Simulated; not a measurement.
# The substitutional impurity Se_F in LiF (Fm-3m) at charge +1

One charge state (+1) of a substitutional impurity in LiF (Fm-3m), run in a cell of 54 host atoms with 1 F taken out and 1 Se put in.

Main program and level: unnamed code; plane-wave PAW DFT, PBEsol; relaxation and single points of a defect supercell at fixed charge in a uniform background.

## Step 1: The structure

The cell holds 54 atoms: 27 Li, 26 F and 1 Se. Its edges and angles: a = 8.499 Å, b = 8.499 Å, c = 8.499 Å, α = 60.0°, β = 60.0°, γ = 60.0°. It derives from LiF (space group Fm-3m). Nearest the centre at fractional (0.500, 0.500, 0.500): Se28 at 0.00 Å, Li29 at 2.00 Å, Li35 at 2.00 Å, Li51 at 2.00 Å, Li47 at 2.00 Å, Li45 at 2.00 Å, Li33 at 2.00 Å, F12 at 2.83 Å. The cell carries charge +1.

Known beforehand: the electronic dielectric constant, 2.09, and the static one, 9.46, from a response run on this crystal (DFPT, PBEsol) at that run's own cell.

The cell's shortest repeat is 8.5 Å.

The total moment is held at 2 μB.

## Step 2: Relaxing the atoms, PBEsol

Each atom starts 0.05 Å or so off its site in a random direction: a symmetric start keeps its symmetry, and would miss off-centre moves and Jahn–Teller distortions. Forces are taken at one point at (¼, ¼, ¼). The cell holds 1 electron fewer than the neutral one, with a uniform background that keeps it neutral on the whole. The moment is locked at 2 μB to get this spin state; other moments, where tried, are runs of their own.

qp1_M2.relax/input.yaml

```yaml
crystal:
  lattice:
    - [0.0, 6.00988155, 6.00988155]
    - [6.00988155, 0.0, 6.00988155]
    - [6.00988155, 6.00988155, 0.0]
  atoms:
    - { symbol: Li, position: [0.0, 0.0, 0.0] }
    - { symbol: F, position: [0.16666667, 0.16666667, 0.16666667] }
    - { symbol: Li, position: [0.0, 0.0, 0.33333333] }
    - { symbol: F, position: [0.16666667, 0.16666667, 0.5] }
    - { symbol: Li, position: [0.0, 0.0, 0.66666667] }
    - { symbol: F, position: [0.16666667, 0.16666667, 0.83333333] }
    - { symbol: Li, position: [0.0, 0.33333333, 0.0] }
    - { symbol: F, position: [0.16666667, 0.5, 0.16666667] }
    - { symbol: Li, position: [0.0, 0.33333333, 0.33333333] }
    - { symbol: F, position: [0.16666667, 0.5, 0.5] }
    - { symbol: Li, position: [0.0, 0.33333333, 0.66666667] }
    - { symbol: F, position: [0.16666667, 0.5, 0.83333333] }
    - { symbol: Li, position: [0.0, 0.66666667, 0.0] }
    - { symbol: F, position: [0.16666667, 0.83333333, 0.16666667] }
    - { symbol: Li, position: [0.0, 0.66666667, 0.33333333] }
    - { symbol: F, position: [0.16666667, 0.83333333, 0.5] }
    - { symbol: Li, position: [0.0, 0.66666667, 0.66666667] }
    - { symbol: F, position: [0.16666667, 0.83333333, 0.83333333] }
    - { symbol: Li, position: [0.33333333, 0.0, 0.0] }
    - { symbol: F, position: [0.5, 0.16666667, 0.16666667] }
    - { symbol: Li, position: [0.33333333, 0.0, 0.33333333] }
    - { symbol: F, position: [0.5, 0.16666667, 0.5] }
    - { symbol: Li, position: [0.33333333, 0.0, 0.66666667] }
    - { symbol: F, position: [0.5, 0.16666667, 0.83333333] }
    - { symbol: Li, position: [0.33333333, 0.33333333, 0.0] }
    - { symbol: F, position: [0.5, 0.5, 0.16666667] }
    - { symbol: Li, position: [0.33333333, 0.33333333, 0.33333333] }
    - { symbol: Se, position: [0.5, 0.5, 0.5] }
    - { symbol: Li, position: [0.33333333, 0.33333333, 0.66666667] }
    - { symbol: F, position: [0.5, 0.5, 0.83333333] }
    - { symbol: Li, position: [0.33333333, 0.66666667, 0.0] }
    - { symbol: F, position: [0.5, 0.83333333, 0.16666667] }
    - { symbol: Li, position: [0.33333333, 0.66666667, 0.33333333] }
    - { symbol: F, position: [0.5, 0.83333333, 0.5] }
    - { symbol: Li, position: [0.33333333, 0.66666667, 0.66666667] }
    - { symbol: F, position: [0.5, 0.83333333, 0.83333333] }
    - { symbol: Li, position: [0.66666667, 0.0, 0.0] }
    - { symbol: F, position: [0.83333333, 0.16666667, 0.16666667] }
    - { symbol: Li, position: [0.66666667, 0.0, 0.33333333] }
    - { symbol: F, position: [0.83333333, 0.16666667, 0.5] }
    - { symbol: Li, position: [0.66666667, 0.0, 0.66666667] }
    - { symbol: F, position: [0.83333333, 0.16666667, 0.83333333] }
    - { symbol: Li, position: [0.66666667, 0.33333333, 0.0] }
    - { symbol: F, position: [0.83333333, 0.5, 0.16666667] }
    - { symbol: Li, position: [0.66666667, 0.33333333, 0.33333333] }
    - { symbol: F, position: [0.83333333, 0.5, 0.5] }
    - { symbol: Li, position: [0.66666667, 0.33333333, 0.66666667] }
    - { symbol: F, position: [0.83333333, 0.5, 0.83333333] }
    - { symbol: Li, position: [0.66666667, 0.66666667, 0.0] }
    - { symbol: F, position: [0.83333333, 0.83333333, 0.16666667] }
    - { symbol: Li, position: [0.66666667, 0.66666667, 0.33333333] }
    - { symbol: F, position: [0.83333333, 0.83333333, 0.5] }
    - { symbol: Li, position: [0.66666667, 0.66666667, 0.66666667] }
    - { symbol: F, position: [0.83333333, 0.83333333, 0.83333333] }
  host:
    repeats: [3, 3, 3]
    atoms:
      - { symbol: Li, position: [0.0, 0.0, 0.0] }
      - { symbol: F, position: [0.5, 0.5, 0.5] }
total_charge: 1
basis:
  ecutwfc: 420
  xc_grid: 2
hamiltonian:
  xc: pbesol
  pseudopotentials: { kind: paw, paw: { folder: soft_1 }, xc_functional: pbe }
kpoints:
  mp_grid: { grid: [1, 1, 1], shift: [0.25, 0.25, 0.25] }
magnetization:
  spin_polarized: true
  initial_magnetization: 2
  spin_locking: { lock_magnetization: hard }
scf:
  occupations: { method: fixed }
  max_iter: 100
output:
  forces: true
  charged_corrections:
    epsilon: 2.09
    static_epsilon: 9.46
    defect_position: [0.5, 0.5, 0.5]
relax:
  f_tol: 0.02
  max_steps: 80
  random_displacement: { amplitude: 0.05, seed: 8971 }
checkpoint:
  write: "../qp1_M2.relax.run"
  compress: false
  write_wavefunctions: true
  write_every: 100000
```

Run with:

```bash
$ dft run input.yaml --threads 4 --pin off --max-ram 7536MiB --backend cpu --events-out ev --progress --plain --runs-dir out
```

Numbers of over 12 decimals in the logs are rounded to 6 here.

The program printed:

```text
[... repeated set-up lines and file paths are left out, and long positions are rounded to six places ...]
Engine: dft, aarch64-unknown-linux-gnu
Pseudopotentials: kind: paw
Pseudopotential: Li, paw, valence charge 3, recommended cutoff 420 eV (normal), soft_1/Li.paw
Pseudopotential: F, paw, valence charge 7, recommended cutoff 420 eV (normal), soft_1/F.paw
Pseudopotential: Se, paw, valence charge 16, recommended cutoff 420 eV (normal), soft_1/Se.paw
Functional definition: PBEsol
  exchange = pbesol_x
  correlation = pbesol_c
Crystal: 54 atoms, lattice volume = 434.138 Å³
Basis set: ecut = 420 eV, 8441 PW (Γ), exchange–correlation on 120×120×120 points (8 copies of the dense FFT grid, shifted against one another)
Bands: 194, of which v1, the nominal top of the filled ones, is band 139 counted from 1 (138 counted from 0)
Symmetry: 1 space group operations
k-points: 1
Non-local potential: Li, projectors of the file, l = 0: 3, l = 1: 2, l = 2: 1
Non-local potential: F, projectors of the file, l = 0: 2, l = 1: 2, l = 2: 1
Non-local potential: Se, projectors of the file, l = 0: 2, l = 1: 2, l = 2: 3, l = 3: 1
PAW form: soft (Blöchl's): semilocal exchange-correlation on the pseudo side does not see the compensation charge
PAW frozen core: F, regenerated for the run's functional, and the local potential with it (the file was generated under x = pbe(κ = 0.804, μ = 0.219515), c = pbe(β = 0.066725))
PAW frozen core: Se, regenerated for the run's functional, and the local potential with it (the file was generated under x = pbe(κ = 0.804, μ = 0.219515), c = pbe(β = 0.066725))
PAW one-centre angular grid: Li, 110 points (default); XC on 64 Gauss nodes
PAW one-centre angular grid: F, 110 points (default); XC on 64 Gauss nodes
PAW one-centre angular grid: Se, 590 points (default); XC on 64 Gauss nodes
Initial density: superposition of atomic densities (chi_scale 0.1, normalization cell, long waves kept (reshape's long-wave potential 0.93 eV rms))
Starting moments: Σ|m| = 2 μB on 54 of 54 sites
Initial wavefunctions: pseudopotential atomic-orbital guess
Functional: x = pbesol(κ = 0.804, μ = 0.123457), c = pbesol(β = 0.046)
SCF iter   1: F=—  HF=-31814.371496 eV  |F-HF|=—  |Δ(HF+E_count)|=         —  Δρ=5.99e-2 (↑4.37e-2 ↓5.99e-2)  dr2=7.86e1  dr2_m=9.35e-1  M=2.000 μB ∫|m|=2.048 μB  β_m=0.30  ethr=3.10e-3  ⟨swp⟩=6.0  Hψ=1338  notcnv=0  defer=102
preconditioner: auto → Resta (q_TF=auto, 2.533 Å⁻¹)  ε∞=2.9  [insulator: Δε(μ)=0.091 eV  Ē_g=18.700 eV  n_scr=112 (ndim 8)  ℏωp=26.1 eV  f_vac=0.000  ε∞_Penn≈2.9]
spin=Collinear: Resta preconditioning applied to the charge; magnetization (m = ρ↑ − ρ↓) channel mixes plain (no charge-response kernel on spin).
SCF iter   2: F=—  HF=-31800.132831 eV  |F-HF|=—  |Δ(HF+E_count)|=    1.42e1  Δρ=4.40e-2 (↑2.75e-2 ↓4.40e-2)  dr2=3.71e1  dr2_m=8.39e-1  M=2.000 μB ∫|m|=2.078 μB  β_m=0.47  ethr=3.10e-3  ⟨swp⟩=3.0  Hψ=697  notcnv=0  defer=104
SCF iter   3: F=—  HF=-31796.638681 eV  |F-HF|=—  |Δ(HF+E_count)|=    3.49e0  Δρ=3.76e-2 (↑2.07e-2 ↓3.76e-2)  dr2=7.69e0  dr2_m=8.41e-1  M=2.000 μB ∫|m|=2.228 μB  β_m=0.43  ethr=3.10e-3  ⟨swp⟩=3.0  Hψ=638  notcnv=0  defer=104
SCF iter   4: F=—  HF=-31795.360815 eV  |F-HF|=—  |Δ(HF+E_count)|=    1.28e0  Δρ=2.03e-2 (↑9.73e-3 ↓2.03e-2)  dr2=1.89e0  dr2_m=4.19e-1  M=2.000 μB ∫|m|=2.199 μB  β_m=0.66  ethr=2.77e-3  ⟨swp⟩=2.0  Hψ=628  notcnv=0  defer=100
SCF iter   5: F=—  HF=-31795.359836 eV  |F-HF|=—  |Δ(HF+E_count)|=   9.78e-4  Δρ=7.91e-3 (↑2.75e-3 ↓7.91e-3)  dr2=3.49e-1  dr2_m=5.67e-2  M=2.000 μB ∫|m|=2.143 μB  β_m=0.72  ethr=6.80e-4  ⟨swp⟩=2.5  Hψ=693  notcnv=0  defer=106
SCF iter   6: F=—  HF=-31795.363358 eV  |F-HF|=—  |Δ(HF+E_count)|=   3.52e-3  Δρ=8.98e-3 (↑2.08e-3 ↓8.98e-3)  dr2=4.06e-1  dr2_m=6.47e-2  M=2.000 μB ∫|m|=2.118 μB  β_m=0.53  ethr=1.26e-4  ⟨swp⟩=3.5  Hψ=517  notcnv=0  defer=106
SCF iter   7: F=—  HF=-31795.334854 eV  |F-HF|=—  |Δ(HF+E_count)|=   2.85e-2  Δρ=2.39e-3 (↑7.51e-4 ↓2.39e-3)  dr2=3.56e-2  dr2_m=5.34e-3  M=2.000 μB ∫|m|=2.116 μB  β_m=0.48  ethr=1.26e-4  ⟨swp⟩=2.5  Hψ=438  notcnv=0  defer=106
SCF iter   8: F=—  HF=-31795.332449 eV  |F-HF|=—  |Δ(HF+E_count)|=   2.40e-3  Δρ=1.16e-3 (↑4.54e-4 ↓1.16e-3)  dr2=1.01e-2  dr2_m=1.34e-3  M=2.000 μB ∫|m|=2.112 μB  β_m=0.54  ethr=1.28e-5  ⟨swp⟩=2.5  Hψ=381  notcnv=0  defer=106
SCF iter   9: F=—  HF=-31795.331618 eV  |F-HF|=—  |Δ(HF+E_count)|=   8.31e-4  Δρ=7.56e-4 (↑2.69e-4 ↓7.56e-4)  dr2=3.70e-3  dr2_m=5.60e-4  M=2.000 μB ∫|m|=2.109 μB  β_m=0.65  ethr=3.62e-6  ⟨swp⟩=2.5  Hψ=380  notcnv=0  defer=106
SCF iter  10: F=—  HF=-31795.331894 eV  |F-HF|=—  |Δ(HF+E_count)|=   2.76e-4  Δρ=2.86e-4 (↑1.53e-4 ↓2.86e-4)  dr2=5.11e-4  dr2_m=4.80e-5  M=2.000 μB ∫|m|=2.108 μB  β_m=0.57  ethr=1.33e-6  ⟨swp⟩=2.0  Hψ=512  notcnv=0  defer=106
SCF iter  11: F=—  HF=-31795.331830 eV  |F-HF|=—  |Δ(HF+E_count)|=   6.39e-5  Δρ=7.54e-5 (↑4.29e-5 ↓7.54e-5)  dr2=3.87e-5  dr2_m=4.94e-6  M=2.000 μB ∫|m|=2.108 μB  β_m=0.74  ethr=1.84e-7  ⟨swp⟩=2.0  Hψ=498  notcnv=0  defer=106
SCF iter  12: F=—  HF=-31795.331839 eV  |F-HF|=—  |Δ(HF+E_count)|=   8.73e-6  Δρ=3.59e-5 (↑2.55e-5 ↓3.59e-5)  dr2=1.00e-5  dr2_m=4.15e-7  M=2.000 μB ∫|m|=2.108 μB  β_m=0.68  ethr=3.60e-9  ⟨swp⟩=3.5  Hψ=955  notcnv=0
SCF iter  13: F=-31795.331837 eV  HF=-31795.331837 eV  |F-HF|=1.70e-7  |Δ(HF+E_count)|=   1.41e-6  Δρ=1.27e-5 (↑6.42e-6 ↓1.27e-5)  dr2=8.50e-7  dr2_m=1.50e-7  M=2.000 μB ∫|m|=2.108 μB  ethr=3.60e-9  ⟨swp⟩=3.0  Hψ=944  notcnv=0
SCF 1 converged in 13 iterations: F = -31795.331837 eV  dr2 = 8.50e-7
  greatest PAW one-centre occupation: 1.000 electrons in one spin orbital (limit 2), on the Li atom at site 34 (counted from 0), in its partial waves of l = 0
relax step   1: F+E_penalty+E_count = -31795.33183725 eV  Δ(F+E_penalty+E_count) = +0.000e0 eV  max|allowed force component| = 4.355e0 eV/Å  Δτ_max = 0.0000 Å  (13 SCF iters, dr2 threshold 1.00e-5 eV, accepted)
[... the SCF cycles and remarks between the steps are left out from here to the last step ...]
relax step   2: F+E_penalty+E_count = -31797.87625720 eV  Δ(F+E_penalty+E_count) = -2.544e0 eV  max|allowed force component| = 2.395e0 eV/Å  Δτ_max = 0.1476 Å  (7 SCF iters, dr2 threshold 1.00e-4 eV, accepted)
relax step   3: F+E_penalty+E_count = -31798.90731593 eV  Δ(F+E_penalty+E_count) = -1.031e0 eV  max|allowed force component| = 8.505e-1 eV/Å  Δτ_max = 0.2000 Å  (6 SCF iters, dr2 threshold 1.00e-4 eV, accepted)
relax step   4: F+E_penalty+E_count = -31799.08825888 eV  Δ(F+E_penalty+E_count) = -1.809e-1 eV  max|allowed force component| = 2.298e-1 eV/Å  Δτ_max = 0.1955 Å  (7 SCF iters, dr2 threshold 9.12e-5 eV, accepted)
relax step   5: F+E_penalty+E_count = -31799.01358465 eV  Δ(F+E_penalty+E_count) = +7.467e-2 eV  max|allowed force component| = 5.550e-1 eV/Å  Δτ_max = 0.2000 Å  (7 SCF iters, dr2 threshold 3.85e-6 eV, rejected (line search))
relax step   6: F+E_penalty+E_count = -31799.20128200 eV  Δ(F+E_penalty+E_count) = -1.130e-1 eV  max|allowed force component| = 3.732e-2 eV/Å  Δτ_max = 0.0895 Å  (9 SCF iters, accepted)
relax step   7: F+E_penalty+E_count = -31799.20268529 eV  Δ(F+E_penalty+E_count) = -1.403e-3 eV  max|allowed force component| = 2.420e-2 eV/Å  Δτ_max = 0.0067 Å  (6 SCF iters, accepted)
SCF iter   1: F=—  HF=-31799.202404 eV  |F-HF|=—  |Δ(HF+E_count)|=         —  Δρ=1.99e-4 (↑1.57e-4 ↓1.99e-4)  dr2=2.39e-4  dr2_m=5.16e-6  M=2.000 μB ∫|m|=2.103 μB  β_m=0.30  ethr=8.48e-7  ⟨swp⟩=4.0  Hψ=664  notcnv=0  defer=106
SCF iter   2: F=—  HF=-31799.202438 eV  |F-HF|=—  |Δ(HF+E_count)|=   3.40e-5  Δρ=1.38e-4 (↑1.09e-4 ↓1.38e-4)  dr2=1.17e-4  dr2_m=2.52e-6  M=2.000 μB ∫|m|=2.103 μB  β_m=0.62  ethr=8.59e-8  ⟨swp⟩=1.0  Hψ=404  notcnv=0  defer=95
SCF iter   3: F=—  HF=-31799.202471 eV  |F-HF|=—  |Δ(HF+E_count)|=   3.29e-5  Δρ=2.45e-5 (↑1.98e-5 ↓2.45e-5)  dr2=6.20e-6  dr2_m=8.81e-8  M=2.000 μB ∫|m|=2.102 μB  β_m=0.61  ethr=4.19e-8  ⟨swp⟩=2.0  Hψ=573  notcnv=0  defer=95
SCF iter   4: F=—  HF=-31799.203028 eV  |F-HF|=—  |Δ(HF+E_count)|=   5.57e-4  Δρ=7.90e-6 (↑7.90e-6 ↓7.48e-6)  dr2=5.96e-7  dr2_m=8.15e-9  M=2.000 μB ∫|m|=2.102 μB  β_m=0.69  ethr=2.23e-9  ⟨swp⟩=2.5  Hψ=489  notcnv=0  defer=95
SCF iter   5: F=-31799.203028 eV  HF=-31799.203028 eV  |F-HF|=5.32e-9  |Δ(HF+E_count)|=   1.10e-8  Δρ=1.96e-6 (↑1.85e-6 ↓1.96e-6)  dr2=4.20e-8  dr2_m=5.05e-10  M=2.000 μB ∫|m|=2.102 μB  ethr=3.60e-11  ⟨swp⟩=3.0  Hψ=952  notcnv=0
SCF 8 converged in 5 iterations: F = -31799.203028 eV  dr2 = 4.20e-8
relax step   8: F+E_penalty+E_count = -31799.20302811 eV  Δ(F+E_penalty+E_count) = -3.428e-4 eV  max|allowed force component| = 6.169e-3 eV/Å  Δτ_max = 0.0039 Å  (5 SCF iters, accepted)
NSCF: frozen V_eff on 1 k-points
the band table was solved once a step of the walk had ended and its energy, with any forces and stress, was formed, with the checks that follow a solve (1821 applications of the Hamiltonian). They found nothing against the state; [...]
SCF converged after 5 iterations
Magnetization: 2.0000 μB (140.0000 up, 138.0000 down)
Absolute magnetization: 2.0780 μB (∫|ρ↑−ρ↓|, with the PAW one-centre terms)
Spin contamination: 0.0024 ħ² per cell (⟨S²⟩ above its minimum at these occupations)
Per-site moments (μB) at R_I (Å): [(1.3640075540240524e-5, 0.798989), (-0.000199181, 0.820379), (0.000142976, 0.817382), [... 51 left out ...]
Free energy (F): -31799.203028 eV
Harris-Foulkes:  -31799.203028 eV  (|F-HF|=5.32e-9)
Internal energy: -31799.203028 eV  (E = F + TS)
E sigma→0 (E₀):  -31799.203028 eV
Fermi energy:    3.925814 (↑ 3.429063, ↓ 3.925814) eV
--- Per-component energies (eV) ---
  E_band       = -3414.029466
  E_kinetic    = 5737.995799
  E_local      = -19266.013518  (includes V_loc(G=0)·N_el)
  E_nonlocal   = 1400.605889
  E_hartree    = 7111.415601
  E_xc         = -2321.672779
  E_vxc        = -2980.498881  (∫ρ·V_xc dr)
  E_paw        = -7852.049845  (= ΣΔE_a)
  E_vpaw       = -2528.976483  (= ΣTr[D̂ρ^β])
  E_aug_tail   = 0.025650  (compensation charges beyond the density's cutoff)
  E_ewald      = -16611.621786
  E_core_change = 2.111961  (= ΣΔE_core)
  E_smearing   = -0.000000  (= −TS)
  E_closure    = -0.000000  (closes the sum)
  E_deformation_potential = 16.316294  (in the stress; not in F)
  Σ components = -31799.203028   (vs F -31799.203028, Δ=0.00e0)
--- Forces (eV/Å), atoms counted from 1 ---
  atom   1  Li    -0.00144756    -0.00097801    -0.00125146
  atom   2  F     -0.00064020    -0.00117137    -0.00060298
  [... 7 atoms left out ...]
  atom  10  F     -0.00017501    -0.00138147    -0.00124257
  [... 13 atoms left out ...]
  atom  24  F      0.00019452    -0.00368568     0.00188125
  [... 3 atoms left out ...]
  atom  28  Se    -0.00199639     0.00227347     0.00191083
  atom  29  Li    -0.00137272     0.00616877     0.00374269
  [... 2 atoms left out ...]
  atom  32  F      0.00045504    -0.00053472    -0.00212811
  atom  33  Li     0.00206753     0.00333901     0.00328292
  [... 1 atom left out ...]
  atom  35  Li    -0.00430391    -0.00460349    -0.00378075
  [... 9 atoms left out ...]
  atom  45  Li     0.00427360     0.00003708     0.00300336
  [... 1 atom left out ...]
  atom  47  Li     0.00029225    -0.00469708     0.00102395
  [... 3 atoms left out ...]
  atom  51  Li    -0.00167804     0.00245256    -0.00495469
  [... 3 atoms left out ...]
  max |Σ_I F_I| component: 4.97e-5 eV/Å
--- Charged-cell corrections in eV (Makov–Payne, q = +1.000 e, ε = 9.460) ---
  F (periodic)     = -31799.203028  (uncorrected; the corrections below are reported, never added to it)
  E_corr1          = +0.290309  (monopole, q²α_M/2εL)
  F Makov-Payne    = -31798.912719  (F + E_corr1; no measured alignment; for a localised charge, not one spread in a band: unchecked)
  no potential alignment in this run, which stands beside a crystal: run the host's input off dft write-host-input, and read the two finished runs by dft place-levels (neither reads a slab, a wire or a sheet, whose cell leaves a vacuum)
--- Band table (eV) ---
  k-point 0 ↑: bands = ["-43.1522", "-43.1522", "-42.8437", "-42.8437", [... 186 left out ...] "18.7637", "18.9786", "18.9801", "19.0002"]
  k-point 0 ↓: bands = ["-42.8952", "-42.8952", "-42.6942", "-42.6942", [... 186 left out ...] "18.7746", "19.0306", "19.0320", "19.0475"]
--- Relaxed structure (8 steps of the walk, 7 accepted, 0 SCFs on fresh bases) ---
  F+E_penalty+E_count = -31799.20302811 eV   max|allowed force component| = 6.169e-3 eV/Å
  atoms:
    - { symbol: Li, position: [-0.000336, 0.000445, -0.000689] }
    - { symbol: F, position: [0.165517, 0.166200, 0.165148] }
    [... 7 atoms left out ...]
    - { symbol: F, position: [0.158825, 0.498856, 0.497677] }
    [... 13 atoms left out ...]
    - { symbol: F, position: [0.499782, 0.170067, 0.829597] }
    [... 3 atoms left out ...]
    - { symbol: Se, position: [0.499301, 0.500581, 0.499443] }
    - { symbol: Li, position: [0.305837, 0.307646, 0.677774] }
    [... 2 atoms left out ...]
    - { symbol: F, position: [0.499789, 0.830519, 0.169118] }
    - { symbol: Li, position: [0.306265, 0.678810, 0.306112] }
    [... 1 atom left out ...]
    - { symbol: Li, position: [0.321515, 0.693615, 0.692656] }
    [... 9 atoms left out ...]
    - { symbol: Li, position: [0.678283, 0.307059, 0.306287] }
    [... 1 atom left out ...]
    - { symbol: Li, position: [0.692826, 0.321317, 0.692555] }
    [... 3 atoms left out ...]
    - { symbol: Li, position: [0.692671, 0.693828, 0.320267] }
    [... 3 atoms left out ...]
```

Run time: 61 s. Hardware: 4 threads of Arm Neoverse V1, shared host; peak memory 1.3 GiB; 3.9 min of CPU time.

Step by step:

| step | energy less that of the first step (eV) | largest force component (eV/Å) |
| --- | --- | --- |
| 1 | 0.0000 | 4.3551 |
| 2 | -2.5444 | 2.3951 |
| 3 | -3.5755 | 0.8505 |
| 4 | -3.7564 | 0.2298 |
| 5 | -3.6817 | 0.5550 |
| 6 | -3.8694 | 0.0373 |
| 7 | -3.8708 | 0.0242 |
| 8 | -3.8712 | 0.0062 |

Relaxation step 5 was tried and not accepted.

The atoms that moved most (Å, from the sites as typed, ahead of the random displacement, the mean shift of all atoms taken out):

| atom | dx | dy | dz | length |
| --- | --- | --- | --- | --- |
| Li35 | 0.320 | 0.092 | 0.091 | 0.345 |
| Li33 | -0.089 | -0.320 | -0.090 | 0.344 |
| Li29 | -0.086 | -0.092 | -0.320 | 0.344 |
| Li51 | 0.087 | 0.084 | 0.319 | 0.342 |
| Li45 | -0.318 | -0.086 | -0.088 | 0.342 |
| Li47 | 0.085 | 0.319 | 0.085 | 0.341 |
| F10 | -0.019 | -0.055 | -0.054 | 0.079 |
| F34 | 0.054 | 0.019 | 0.054 | 0.079 |

The largest force component ends at 0.0062 eV/Å, within the tolerance of 0.02 eV/Å. The energy fell by 3.87 eV, counted from the randomly displaced start.

Neighbours of Se28 at the end:

| atom | distance (Å) |
| --- | --- |
| Li35 | 2.325 |
| Li33 | 2.325 |
| Li29 | 2.326 |
| Li51 | 2.327 |
| Li47 | 2.327 |
| Li45 | 2.327 |
| F12 | 2.803 |
| F16 | 2.805 |
| F32 | 2.806 |
| F24 | 2.808 |
| F40 | 2.809 |
| F44 | 2.810 |

(Part 1 of 2 ends here.)

[Logs are printed without paths, hosts, clocks, repeated set-up lines and the standing remarks that a program may print on its own settings, such as how far it seeks lower states.]

[Hosts, paths, dates, database ids (printed as entryN), source tags and the programs' standing remarks are cut or masked in the printed files.]

[A defect's name tells the site on which it was built; relaxed atoms can leave that site.]

[For some hosts the program warned that the k-mesh of the response run may be too coarse for force constants and the static dielectric constant; such warnings are not shown here.]
